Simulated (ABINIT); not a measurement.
Two runs on LiCNO (R3m).

```xyz
4
Lattice="1.6440 0.9492 4.7621 -1.6440 0.9492 4.7621 0.0000 -1.8983 4.7621" Properties=species:S:1:pos:R:3 pbc="T T T"
Li    0.0000    0.0000    0.0751
C     0.0000    0.0000    7.1068
N     0.0000    0.0000    5.9139
O     0.0000    0.0000    8.3336
```

The cell and positions are those that the Materials Project relaxed with its own functionals (PBE, PBE+U or r2SCAN), kept fixed.

The first (ABINIT, G0W0 on PBEsol, norm-conserving files, 4×4×4 mesh, 63 bands, screening to 130.6 eV, Godby-Needs plasmon pole) moved the gap on the mesh from 4.66 eV to 7.32 eV.

What gap does the second give (ABINIT, evGW on PBEsol, norm-conserving files, 4×4×4 mesh, 63 bands, screening to 130.6 eV, Godby-Needs plasmon pole, carried to self-consistency)?

8.27 eV, that is +0.95 eV from the first. Updating W too weakens the screening and widens the gap further.

In the updated screening the q = 0 part is built from Kohn-Sham bands under a rigid shift, the other q from the quasiparticle levels.

Measured cost of this study's runs, whether or not they are used above (ABINIT, PBEsol, LiCNO, 4 atoms, cutoff 37 Ha), all on 4 MPI ranks of Arm Neoverse V1, shared host:

| run | k-mesh | bands | screening cutoff | frequencies | runs | wall time |
| --- | --- | --- | --- | --- | --- | --- |
| SCF | 8×8×8 | – | – | – | 1 | 69 s |
| states at fixed density | 4×4×4 | 69 | – | – | 1 | 29 s |
| screening | 4×4×4 | 63 | 4.8 Ha | plasmon pole | 1 | 59 s |
| G0W0 self-energy | 4×4×4 | 63 | 4.8 Ha | plasmon pole | 1 | 8.2 s |
| screening, one cycle | 4×4×4 | 63 | 4.8 Ha | plasmon pole | 6 | 6.4 to 56 s each |
| evGW self-energy, one cycle | 4×4×4 | 63 | 4.8 Ha | plasmon pole | 3 | 3.1 min each |

Each time is that of one step. Some steps read the files of earlier runs, which need not all be listed here.

[Paths, hosts, dates, memory and timing lines, banners, echoed tables and standing remarks are left out of the program output.]

[Logs are printed without paths, hosts, clocks, repeated set-up lines and the standing remarks that a program may print on its own settings, such as how far it seeks lower states.]

[Runs of the session that timed out or met a known fault of the program may be left out.]

[Hosts, paths, dates, database ids (printed as entryN), source tags and the programs' standing remarks are cut or masked in the printed files.]

[G0W0 gaps are taken among the corrected bands and points alone; a level outside them can change the order at an edge.]

[Where the unnamed code stands beside ABINIT at settings called matched, ABINIT's density can come from a denser mesh and the files from another edition; pairs whose starting gaps differed by over 0.03 eV were left out, so agreement reads better than it is.]
